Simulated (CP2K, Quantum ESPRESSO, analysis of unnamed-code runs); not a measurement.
**Li_Cl in LiCl (Fm-3m): how far do the levels depend on the basis and the functional? (CP2K)**

We place the charge-transition levels of Li_Cl in LiCl (Fm-3m) with atom-centred orbitals, then repeat the energies at other levels of method to see what holds. Model: a cell of 64 host atoms with 1 Cl taken out and 1 Li put in.

Method: CP2K Gaussian and plane waves DFT, PBEsol, SR-DZVP basis, GTH potentials; charged supercells in a uniform background, point-charge correction with alignment at far sites; the defect is named by its starting site, which the atom put in leaves on relaxing, at some charges or all; energies and band edges count from a defect-free reference that was run again at each level, in CP2K 2026.2.

### 1. Set-up

The cell holds 64 atoms: 33 Li and 31 Cl. Its edges and angles: a = 10.168 Å, b = 10.168 Å, c = 10.168 Å, α = 90.0°, β = 90.0°, γ = 90.0°. It derives from LiCl (space group Fm-3m). Nearest the centre at fractional (0.250, 0.500, 0.500): Li31 at 0.00 Å, Li28 at 2.54 Å, Li19 at 2.54 Å, Li25 at 2.55 Å, Li27 at 2.55 Å, Li12 at 2.55 Å, Li57 at 2.55 Å, Cl16 at 3.60 Å.

Screening for the image-charge correction: ε∞ = 3.07, ε0 = 11.73, from a response run on this crystal (DFPT, PBEsol, Quantum ESPRESSO) at that run's own cell.

The cell's shortest repeat is 10.2 Å.

The lattice is that of the generated start and is not relaxed at this level, so the cell is under some stress. The defect cells started from host positions that belonged to a slightly different cell and were relaxed from there (far atoms can keep part of that offset, which is not corrected); the defect-free reference was therefore run again, with its atoms relaxed in this cell from the symmetric sites after random displacements of about 0.02 Å, and all energies, band edges, site potentials and the largest displacements by state count from it. The distances above are those of the first positions.

### 2. Band edges

Levels are counted from the valence top, which comes from the defect-free supercell, zone centre alone; the energy of the host comes from the defect-free supercell at the defects' own k-points, so that the host's part of the sampling error cancels.

The reference run again (same program, basis, grids and k-point as the defect cells; input and log not shown here) gives a total energy of -19569.830 eV, 0.009 eV below the mismatched cell, a highest filled level at 0.682 eV and a lowest empty one at 6.890 eV on its own zero.

The gap at this level is 6.21 eV.

Test of the sampling: at the zone centre alone the host's energy lies 8 meV an atom above its value on a dense mesh of the primitive cell, both taken in plane waves, close enough for the relaxations.

### 3. Relaxing each charge state

Each state starts from the atoms near the defect displaced at random, so that no symmetry of the ideal site is imposed. An odd electron count needs spin polarisation, and the total moment is held fixed to keep the state apart from its neighbours in spin. Charge +1 is shown in full.

defect.inp

```
&GLOBAL
  PROJECT defect
  RUN_TYPE GEO_OPT
  PRINT_LEVEL LOW
&END GLOBAL
&FORCE_EVAL
  METHOD QS
  &DFT
    BASIS_SET_FILE_NAME BASIS_MOLOPT
    POTENTIAL_FILE_NAME GTH_POTENTIALS
    UKS T
    MULTIPLICITY 2
    CHARGE 1
    &MGRID
      CUTOFF 500
      REL_CUTOFF 45
      NGRIDS 5
    &END MGRID
    &QS
      METHOD GPW
      EPS_DEFAULT 1.0E-10
      EXTRAPOLATION USE_PREV_P
    &END QS
    &SCF
      SCF_GUESS ATOMIC
      EPS_SCF 1.0E-5
      MAX_SCF 150
      ADDED_MOS 16 16
      CHOLESKY OFF
      EPS_EIGVAL 1.0E-7
      &DIAGONALIZATION ON
        ALGORITHM STANDARD
      &END DIAGONALIZATION
      &MIXING ON
        METHOD BROYDEN_MIXING
        ALPHA 0.2
        BETA 1.5
        NBUFFER 8
      &END MIXING
      &SMEAR ON
        METHOD FERMI_DIRAC
        ELECTRONIC_TEMPERATURE [K] 116.045
        FIXED_MAGNETIC_MOMENT 1
      &END SMEAR
    &END SCF
    &XC
      &XC_FUNCTIONAL
        &GGA_X_PBE_SOL
        &END GGA_X_PBE_SOL
        &GGA_C_PBE_SOL
        &END GGA_C_PBE_SOL
      &END XC_FUNCTIONAL
    &END XC
    &PRINT
      &KPOINTS ON
      &END KPOINTS
      &MULLIKEN ON
        &EACH
          QS_SCF 0
          GEO_OPT 0
          CELL_OPT 0
          MD 0
        &END EACH
        ADD_LAST NUMERIC
      &END MULLIKEN
      &MO ON
        ENERGIES T
        OCCUPATION_NUMBERS T
        &EACH
          QS_SCF 0
          GEO_OPT 0
          CELL_OPT 0
          MD 0
        &END EACH
        ADD_LAST NUMERIC
      &END MO
      &E_DENSITY_CUBE ON
        STRIDE 2 2 2
        &EACH
          QS_SCF 0
          GEO_OPT 0
          CELL_OPT 0
          MD 0
        &END EACH
        ADD_LAST NUMERIC
      &END E_DENSITY_CUBE
      &V_HARTREE_CUBE ON
        STRIDE 2 2 2
        &EACH
          QS_SCF 0
          GEO_OPT 0
          CELL_OPT 0
          MD 0
        &END EACH
        ADD_LAST NUMERIC
      &END V_HARTREE_CUBE
    &END PRINT
  &END DFT
  &SUBSYS
    &CELL
      A 10.1684892000 0.0000000000 0.0000000000
      B 0.0000000000 10.1684892000 0.0000000000
      C 0.0000000000 0.0000000000 10.1684892000
      PERIODIC XYZ
    &END CELL
    &COORD
      Li  -0.0102277375 -0.0077383156 -0.0096362375
      Li  0.0421771626 2.5334265891 2.5372264001
      Li  2.5356662625 -0.0068243156 2.5382977625
      Li  2.5421792625 2.5387946844 -0.0153952375
      Cl  -0.0121537375 -0.0048553156 2.5373367625
      Cl  -0.0056787375 2.5427736844 -0.0104212375
      Cl  2.5374242625 -0.0098263156 -0.0085922375
      Cl  2.5382069728 2.4976865345 2.5613385037
      Li  -0.0105817375 -0.0153183156 5.0886337625
      Li  0.0194195555 2.5785411837 7.6373786044
      Li  2.5339572625 -0.0116773156 7.6322627625
      Li  2.5167014738 2.5478441960 5.1260382168
      Cl  -0.0108247375 -0.0087563156 7.6360807625
      Cl  0.0331741350 2.5061948948 5.0979570454
      Cl  2.5357502625 -0.0095753156 5.0854367625
      Cl  2.5221900963 2.5117487292 7.6666541112
      Li  -0.0073087375 5.0904656844 -0.0063182375
      Li  0.0237302200 7.6021445750 2.5250091885
      Li  2.5556003123 5.0819222927 2.5917034454
      Li  2.5405082625 7.6344466844 -0.0073902375
      Cl  0.0101863493 5.1044302551 2.5019227750
      Cl  -0.0066917375 7.6347656844 -0.0083462375
      Cl  2.5392412625 5.0904836844 -0.0083712375
      Cl  2.5035441031 7.6614962978 2.5177697912
      Li  -0.0007109309 5.1152738400 5.0626779732
      Li  -0.0406123873 7.6594643288 7.6098092971
      Li  2.5758427022 5.1050743261 7.6044843269
      Li  2.5351423792 7.5794547130 5.0887824032
      Cl  -0.0306718169 5.1102271877 7.6028586659
      Cl  -0.0559516277 7.6480591054 5.0896733138
      Li  2.5060632211 5.1014242278 5.1230924907
      Cl  2.5370255775 7.6238625896 7.6844110189
      Li  5.0806142625 -0.0078313156 -0.0089772375
      Li  5.0851430502 2.5543815847 2.5855660851
      Li  7.6283982625 -0.0012783156 2.5379747625
      Li  7.6361452625 2.5456506844 -0.0117152375
      Cl  5.0864672625 -0.0059923156 2.5368717625
      Cl  5.0874382625 2.5416156844 -0.0140812375
      Cl  7.6330522625 -0.0075863156 -0.0106852375
      Cl  7.6341672625 2.5435446844 2.5371687625
      Li  5.0836542625 -0.0126103156 5.0860007625
      Li  5.1070226372 2.4893567905 7.6394427980
      Li  7.6275272625 -0.0091283156 7.6376177625
      Li  7.6470352625 2.5343456844 5.0854087625
      Cl  5.0835692625 -0.0109273156 7.6359517625
      Cl  5.0713924559 2.5761116795 5.1071589733
      Cl  7.6350942625 -0.0087613156 5.0861307625
      Cl  7.6388462625 2.5387186844 7.6349107625
      Li  5.0851152625 5.0924306844 -0.0041862375
      Li  5.1283310845 7.6151828367 2.5292779942
      Li  7.6356992625 5.0942986844 2.5416747625
      Li  7.6316322625 7.6414356844 -0.0068652375
      Cl  5.0610636326 5.0645327901 2.5092498117
      Cl  5.0857902625 7.6370236844 -0.0060942375
      Cl  7.6323872625 5.0941796844 -0.0055182375
      Cl  7.6351832625 7.6385236844 2.5382747625
      Li  5.0711842904 5.1099767079 5.1270634628
      Li  5.0858284648 7.6355970110 7.6843005927
      Li  7.6385542625 5.0882826844 7.6400667625
      Li  7.6336482625 7.6333366844 5.0828207625
      Cl  5.1271382054 5.0868101506 7.6679619172
      Cl  5.0550951713 7.6570658194 5.1208802017
      Cl  7.6381972625 5.0873366844 5.0902047625
      Cl  7.6350022625 7.6347256844 7.6331747625
    &END COORD
    &KIND Li
      BASIS_SET DZVP-MOLOPT-SR-GTH-q3
      POTENTIAL GTH-PBE-q3
    &END KIND
    &KIND Cl
      BASIS_SET DZVP-MOLOPT-SR-GTH-q7
      POTENTIAL GTH-PBE-q7
    &END KIND
    &PRINT
      &ATOMIC_COORDINATES ON
      &END ATOMIC_COORDINATES
      &CELL ON
      &END CELL
    &END PRINT
  &END SUBSYS
  &PRINT
    &FORCES ON
    &END FORCES
  &END PRINT
&END FORCE_EVAL
&MOTION
  &GEO_OPT
    OPTIMIZER BFGS
    MAX_ITER 80
    MAX_FORCE [eV*angstrom^-1] 0.04
    RMS_FORCE [eV*angstrom^-1] 0.04
    MAX_DR 5.0E-2
    RMS_DR 3.0E-2
  &END GEO_OPT
  &PRINT
    &TRAJECTORY ON
    &END TRAJECTORY
    &CELL ON
    &END CELL
    &FORCES ON
    &END FORCES
    &RESTART OFF
    &END RESTART
    &RESTART_HISTORY OFF
    &END RESTART_HISTORY
  &END PRINT
&END MOTION
```

On the command line:

```console
$ OMP_NUM_THREADS=1 cp2k.psmp -i defect.inp -o defect.out
```

Numbers of over 12 decimals in the logs are rounded to 6 here.

The program printed:

```text
CP2K| version string:                                       CP2K version 2026.2
 CP2K| Input file name                                                defect.inp

[...]
GLOBAL| Basis set file name                                        BASIS_MOLOPT
 GLOBAL| Potential file name                                      GTH_POTENTIALS
[...]
GLOBAL| Project name                                                     defect
 GLOBAL| Run type                                                        GEO_OPT
[...]
GLOBAL| Total number of message passing processes                             1
 GLOBAL| Number of threads for this process                                    1
[...]
CELL| Volume [angstrom^3]:                                          1051.403201
 CELL| Vector a [angstrom]:      10.168     0.000     0.000   |a| =    10.168489
 CELL| Vector b [angstrom]:       0.000    10.168     0.000   |b| =    10.168489
 CELL| Vector c [angstrom]:       0.000     0.000    10.168   |c| =    10.168489
 CELL| Angle (b,c), alpha [degree]:                                    90.000000
 CELL| Angle (a,c), beta  [degree]:                                    90.000000
 CELL| Angle (a,b), gamma [degree]:                                    90.000000
 CELL| Numerically orthorhombic:                                             YES
 CELL| Periodicity                                                           XYZ

[...]
TOTAL NUMBERS AND MAXIMUM NUMBERS

  Total number of            - Atomic kinds:                                   2
                             - Atoms:                                         64
                             - Shell sets:                                    64
                             - Shells:                                       287
                             - Primitive Cartesian functions:                289
                             - Cartesian basis functions:                    632
                             - Spherical basis functions:                    601

  Maximum angular momentum of- Orbital basis functions:                        2
                             - Local part of the GTH pseudopotential:          6
                             - Non-local part of the GTH pseudopotential:      2

 MODULE QUICKSTEP: ATOMIC COORDINATES IN ANGSTROM

   Atom Kind Element         X             Y             Z       Z(eff)     Mass
[... as in the input ...]

 SCF PARAMETERS         Density guess:                                    ATOMIC
                        --------------------------------------------------------
                        max_scf:                                             150
                        max_scf_history:                                       0
                        max_diis:                                              4
                        --------------------------------------------------------
                        eps_scf:                                        1.00E-05
                        eps_scf_history:                                0.00E+00
                        eps_diis:                                       1.00E-01
                        eps_eigval:                                     1.00E-07
                        --------------------------------------------------------
                        level_shift [a.u.]:                             0.000000
                        added MOs                                        16   16
                        --------------------------------------------------------
                        Mixing method:                            BROYDEN_MIXING
                                                charge density mixing in g-space
                        --------------------------------------------------------
                        Smear method:                                FERMI_DIRAC
                        Electronic temperature [K]:                        116.0
                        Electronic temperature [a.u.]:                  3.67E-04
                        Accuracy threshold:                             1.00E-10
                        Fixed magnetic moment set to:                        1.0
                        --------------------------------------------------------
                        No outer SCF

 BFGS| Use rational function optimization for step estimation:                NO
 BFGS| Use model Hessian for initial guess:                                  YES
 BFGS| Restart Hessian:                                                       NO
 BFGS| Trust radius:                                                       0.472

[...]
***                     STARTING GEOMETRY OPTIMIZATION                      ***
 ***                                   BFGS                                  ***
[...]
Extrapolation method: initial_guess

 Spin 1

 Number of electrons:                                                        158
 Number of occupied orbitals:                                                158
 Number of molecular orbitals:                                               174

 Spin 2

 Number of electrons:                                                        157
 Number of occupied orbitals:                                                157
[...]
***                    GEOMETRY OPTIMIZATION COMPLETED                      ***
[...]
write_final_structure: Optimization converged, writing XYZ file gladly:
  defect-FINAL-1_19.xyz

 write_final_structure: Optimization converged, writing CIF file gladly:
  defect-FINAL-1_19.cif

 write_final_structure: Done!

                    Reevaluating energy at the minimum

 Extrapolation method: previous_p

 Spin 1

 Number of electrons:                                                        158
 Number of occupied orbitals:                                                158
 Number of molecular orbitals:                                               174

 Spin 2

 Number of electrons:                                                        157
 Number of occupied orbitals:                                                157
 Number of molecular orbitals:                                               173

 Number of orbital functions:                                                601
 Number of independent orbital functions:                                    601

 SCF WAVEFUNCTION OPTIMIZATION

  Step     Update method    Convergence         Total energy    Change
  ------------------------------------------------------------------------------
     1 Broy./Diag. 0.20E+00     0.00003722      -711.6463408699 -7.12E+02
     2 Broy./Diag. 0.20E+00     0.00000044      -711.6462990136  4.19E-05

  *** SCF run converged in     2 steps ***

  Electronic density on regular grids:       -314.9999999998        0.0000000002
  Core density on regular grids:              315.9999999634       -0.0000000366
  Total charge density on r-space grids:        0.9999999635
  Total charge density g-space grids:           0.9999999635

  Overlap energy of the core charge distribution:               1.16e-12
  Self energy of the core charge distribution:              -1254.582185
  Core Hamiltonian energy:                                    251.439618
  Hartree energy:                                             440.711588
  Exchange-correlation energy:                               -149.215321
  Electronic entropic energy:                                  -0.000000
  Fermi energy:                                                 0.216100

  Total energy:                                              -711.646299
  Total energy (extrapolated to T->0):                       -711.646299

 MO| ALPHA EIGENVALUES AND OCCUPATION NUMBERS
 MO|
 MO|  Index      Eigenvalue [a.u.]        Eigenvalue [eV]             Occupation
 [... lower levels ...]
 MO|    149               0.012582               0.342384               1.000000
 MO|    150               0.012684               0.345137               1.000000
 MO|    151               0.012741               0.346700               1.000000
 MO|    152               0.012951               0.352407               1.000000
 MO|    153               0.012988               0.353414               1.000000
 MO|    154               0.013048               0.355067               1.000000
 MO|    155               0.019507               0.530817               1.000000
 MO|    156               0.020415               0.555513               1.000000
 MO|    157               0.020431               0.555946               1.000000
 MO|    158               0.153375               4.173539               1.000000
[...]
MO| Sum:                                                             158.000000
 MO| E(Fermi):            0.243438 a.u.          6.624284 eV
 MO| Band gap:            0.101781 a.u.          2.769592 eV

 MO| BETA EIGENVALUES AND OCCUPATION NUMBERS
 MO|
 MO|  Index      Eigenvalue [a.u.]        Eigenvalue [eV]             Occupation
 [... lower levels ...]
[...]
MO|    169               0.311516               8.476787               0.000000
 MO|    170               0.326831               8.893532               0.000000
 MO|    171               0.326950               8.896774               0.000000
 MO|    172               0.330572               8.995319               0.000000
 MO|    173               0.331084               9.009256               0.000000
 MO| Sum:                                                             157.000000
 MO| E(Fermi):            0.188763 a.u.          5.136494 eV
 MO| Band gap:            0.179948 a.u.          4.896643 eV

  Integrated spin density:                                          1.0000000000
  Integrated absolute spin density:                                 1.0150624347

 The sum of alpha and beta density is written in Cube    file format to the file:

 defect-ELECTRON_DENSITY-1_19.cube

 The spin density is written in Cube    file format to the file:

 defect-SPIN_DENSITY-1_19.cube

 !-----------------------------------------------------------------------------!
                     Mulliken Population Analysis

 #  Atom  Element  Kind  Atomic population (alpha,beta) Net charge  Spin moment
       1     Li       1         1.282016     1.269361     0.448623     0.012655
       2     Li       1         1.244321     1.281505     0.474174    -0.037184
       3     Li       1         1.274585     1.269593     0.455821     0.004992
       4     Li       1         1.270331     1.265097     0.464572     0.005234
       5     Cl       2         3.722114     3.722364    -0.444478    -0.000250
       6     Cl       2         3.721864     3.722098    -0.443962    -0.000234
       7     Cl       2         3.720436     3.721938    -0.442373    -0.001502
       8     Cl       2         3.716067     3.718010    -0.434076    -0.001943
       9     Li       1         1.270710     1.265766     0.463523     0.004944
      10     Li       1         1.225026     1.280846     0.494128    -0.055820
[...]
60     Li       1         1.274188     1.269631     0.456181     0.004558
      61     Cl       2         3.716150     3.718184    -0.434334    -0.002034
      62     Cl       2         3.718573     3.721729    -0.440302    -0.003156
      63     Cl       2         3.715175     3.715151    -0.430326     0.000024
      64     Cl       2         3.722200     3.722459    -0.444659    -0.000258
 # Total charge and spin      158.000000   157.000000     1.000000     1.000000

 !-----------------------------------------------------------------------------!

 ENERGY| Total FORCE_EVAL ( QS ) energy [hartree]           -711.646299
```

It took 1.9 h on 1 thread of Arm Neoverse V1, shared host; peak memory 3.3 GiB.

The trajectory file begins after the first move, so step 0 below is not the start; the moves count from the displaced start. The last entry is the final structure solved once more.

[end of part 1 of 2]

[Logs are printed without paths, hosts, clocks, repeated set-up lines and the standing remarks that a program may print on its own settings, such as how far it seeks lower states.]

[Hosts, paths, dates, database ids (printed as entryN), source tags and the programs' standing remarks are cut or masked in the printed files.]

[For some hosts the program warned that the k-mesh of the response run may be too coarse for force constants and the static dielectric constant; such warnings are not shown here.]

[Charge tables in the logs are Mulliken or Hirshfeld populations, whose sizes and signs can differ; where basis functions stand at a vacancy, SIESTA counts their charge against the missing atom's valence.]

[In relaxation paths of CP2K, step 0 can be the structure after the first move, since the trajectory file begins there, and the last row can be the final structure solved once more.]

[This study's Quantum ESPRESSO runs used version 7.5.]
